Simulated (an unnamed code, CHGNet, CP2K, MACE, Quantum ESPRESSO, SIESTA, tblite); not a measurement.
# How stiff is P3N5 (Imm2) (96 atoms)? Programs compared

Aim: pressure against volume for P3N5 (Imm2) (96 atoms), with plane waves as the reference.

Results are calculated, not measured.

## Step 1: The cell

The cell holds 96 atoms (36 P and 60 N), with edges of 7.84, 12.87 and 8.80 Å. Recipe: P3N5, space group Imm2, structure from the Crystallography Open Database, 3 x 1 x 2 conventional cells; positions as listed. Then the atoms were relaxed with MACE MPA-0 medium in the fixed cell.

Bonds by pair of elements; cutoffs follow the first minimum of g(r), held within bounds set by covalent radii, and pairs that aren't listed don't count as bonded:

```csv
pair A-B,cutoff (Å),bonds,mean length (Å),spread (Å),shortest (Å),B about A,A about B
N-P,2.12,168,1.70,0.054,1.59,2.8,4.67
```

## Step 2: The reference input

Quantum ESPRESSO 7.5: Kohn-Sham DFT, PBE, SSSP efficiency 1.3.0 pseudopotentials, plane waves. Its input, pw.in, for the unchanged cell:

```
&control
  calculation = 'scf'
  pseudo_dir = './pseudo'
  outdir = './tmp'
  disk_io = 'none'
  tprnfor = .true.
  tstress = .true.
/
&system
  ibrav = 0
  nat = 96
  ntyp = 2
  ecutwfc = 60
  ecutrho = 480
  nosym = .true.
  occupations = 'smearing'
  smearing = 'fd'
  degauss = 0.003675
/
&electrons
  conv_thr = 4.8e-07
  electron_maxstep = 100
  mixing_beta = 0.2
  mixing_mode = 'local-TF'
  diagonalization = 'david'
/
ATOMIC_SPECIES
P 30.974 P.upf
N 14.007 N.upf
CELL_PARAMETERS angstrom
7.83930 0.00000 0.00000
0.00000 12.87210 0.00000
0.00000 0.00000 8.80060
ATOMIC_POSITIONS crystal
P 0.00000 0.31788 0.27493
P 0.00000 0.68212 0.27493
P 0.16667 0.81788 0.02493
P 0.16667 0.18212 0.02493
[... 90 atom lines left out ...]
N 0.83333 0.72245 0.88980
N 0.83333 0.27755 0.88980
K_POINTS gamma
```

```console
$ OMP_NUM_THREADS=1 mpirun -np 4 pw.x -in pw.in > output.txt
```

The job ended after 2.6 min (4 MPI ranks of Arm Neoverse V2, shared host; peak memory 3.2 GiB).

It converged with an r.m.s. force component of 0.18 eV/Å and a pressure of 6.7 GPa.

## Step 3: The levels

Every level solves the same cells as single points. CPU time is summed over a level's finished runs, on a host shared with the other runs, so it is rough; the force column is the median over cells of the r.m.s. difference of force components from the reference.

```
                level                       basis or training data  k-points  runs finished  CPU time  peak memory (GiB)  force difference (meV/Å)
              QE, PBE      plane waves, SSSP efficiency, 60/480 Ry         Γ         3 of 3    32 min                3.3                 reference
      SIESTA DZP, PBE     DZP orbitals, shift 0.01 Ry, mesh 500 Ry         Γ         3 of 3         -                  -                       124
CP2K double zeta, LDA  DZVP-MOLOPT-SR, GTH-PADE potentials, 600 Ry         Γ         3 of 3         -                  -                       187
      tblite GFN1-xTB   tight binding with its own dispersion term         Γ         3 of 3         -                  -                       648
         CHGNet 0.3.0           trained on PBE(+U) plane-wave data         -         3 of 3         -                  -                       257
    MACE MPA-0 medium           trained on PBE(+U) plane-wave data         -         3 of 3         -                  -                       177
```

The reference's own r.m.s. force component runs from 181 to 249 meV/Å over these cells. MACE MPA-0 medium relaxed the atoms, so in the cells that it relaxed its own forces are small, and its entry isn't an independent test there.

## Step 4: Pressure against volume

The cell is scaled evenly with fractional positions held. The unchanged volume is 9.251 Å³ an atom. Pressures in GPa:

```csv
level,-3 %,0,+3 %
"QE, PBE",16.70,6.75,-1.74
"SIESTA DZP, PBE",21.13,10.96,2.32
"CP2K double zeta, LDA",5.49,-3.69,-11.51
tblite GFN1-xTB,26.55,17.08,9.05
CHGNet 0.3.0,15.41,5.45,-3.31
MACE MPA-0 medium,13.19,3.27,-4.95
```

Energy less that of the unchanged cell at the same level, in meV an atom:

```csv
level,-3 %,+3 %
"QE, PBE",20.68,-4.73
"SIESTA DZP, PBE",27.51,-11.33
"CP2K double zeta, LDA",1.35,13.34
tblite GFN1-xTB,37.56,-22.43
CHGNet 0.3.0,17.83,-1.80
MACE MPA-0 medium,13.99,1.68
```

## Step 5: Moduli

From the three volumes nearest the unchanged one: B from the slope of pressure against ln V and from the curvature of the energy, the pressure that the slope of the energy implies, and the volume change at which the printed pressure crosses zero (a dash if it doesn't within the range).

```csv
level,B from pressures (GPa),B from energies (GPa),printed pressure (GPa),pressure from energies (GPa),zero pressure at (%)
"QE, PBE",307.3,307.1,6.75,7.33,+2.4
"SIESTA DZP, PBE",313.5,311.2,10.96,11.21,-
"CP2K double zeta, LDA",283.2,282.7,-3.69,-3.46,-1.2
tblite GFN1-xTB,291.8,291.0,17.08,17.32,-
CHGNet 0.3.0,311.9,308.6,5.45,5.67,+1.9
MACE MPA-0 medium,302.3,301.6,3.27,3.56,+1.2
```

As a check by hand on the reference: from -3 to +3 % the pressure falls by 18.44 GPa while ln V grows by 0.0600, a ratio of 307.2 GPa.

Gap between the highest filled and the lowest empty level on the runs' k-points, in eV:

```csv
level,-3 %,0,+3 %
"QE, PBE",3.31,3.19,3.07
"SIESTA DZP, PBE",3.13,3.02,2.91
"CP2K double zeta, LDA",2.99,2.88,2.77
```

## Step 6: Outcome

The plane-wave reference (PBE) gives a bulk modulus of 307.3 GPa from its pressures, at a volume where its pressure is 6.75 GPa; that pressure crosses zero at +2.4 %. Other programs at PBE: SIESTA DZP, PBE 313.5 GPa (+2 %); its pressure lies +4.21 GPa from the reference's. Other functionals: CP2K double zeta, LDA 283.2 GPa (-8 %); its pressure lies -10.43 GPa from the reference's.

Learned potentials: CHGNet 0.3.0 311.9 GPa (+1 %) and MACE MPA-0 medium 302.3 GPa (-2 %); their pressures lie -3.47 to -1.30 GPa from the reference's. Tight binding: tblite GFN1-xTB 291.8 GPa (-5 %); its pressure lies +10.34 GPa from the reference's. The moduli are read at one volume but at unlike pressures, and a cell under tension is as a rule softer than one under compression. All slopes lie within 8 % of the reference's, while the pressures at one volume spread over 20.8 GPa, so the levels would settle at unlike volumes. Moduli from the energies run from 283 to 311 GPa, within 10 % of those from pressures. The reference's gap falls as the cell grows, from 3.31 eV at -3 % to 3.07 eV at +3 %.

Caveats: Atoms are held in fractional coordinates, so these moduli are upper bounds to relaxed ones. Three points at finite strain give rough moduli, at the given volume rather than at zero pressure. Pressures at a fixed plane-wave cutoff or in a small atom-centred basis hold some basis error. The reference samples only Γ, in a cell whose shortest periodic width is 8 Å. The reference isn't exact: its cutoffs and mesh weren't converged further here. SIESTA's automatically made basis is far from complete, and its potentials were converted by us (checked for H, C, O, Si, Ge and Ca alone). The learned potentials mimic data converged in k, so the sampling error of the reference's coarse mesh counts against them here, while programs on the same mesh share it. Where levels are smeared, the DFT runs use Fermi–Dirac occupations at 580 K (0.05 eV), and energies are free energies.

[Logs are printed without paths, hosts, clocks, repeated set-up lines and the standing remarks that a program may print on its own settings, such as how far it seeks lower states.]

[Hosts, paths, dates, database ids (printed as entryN), source tags and the programs' standing remarks are cut or masked in the printed files.]
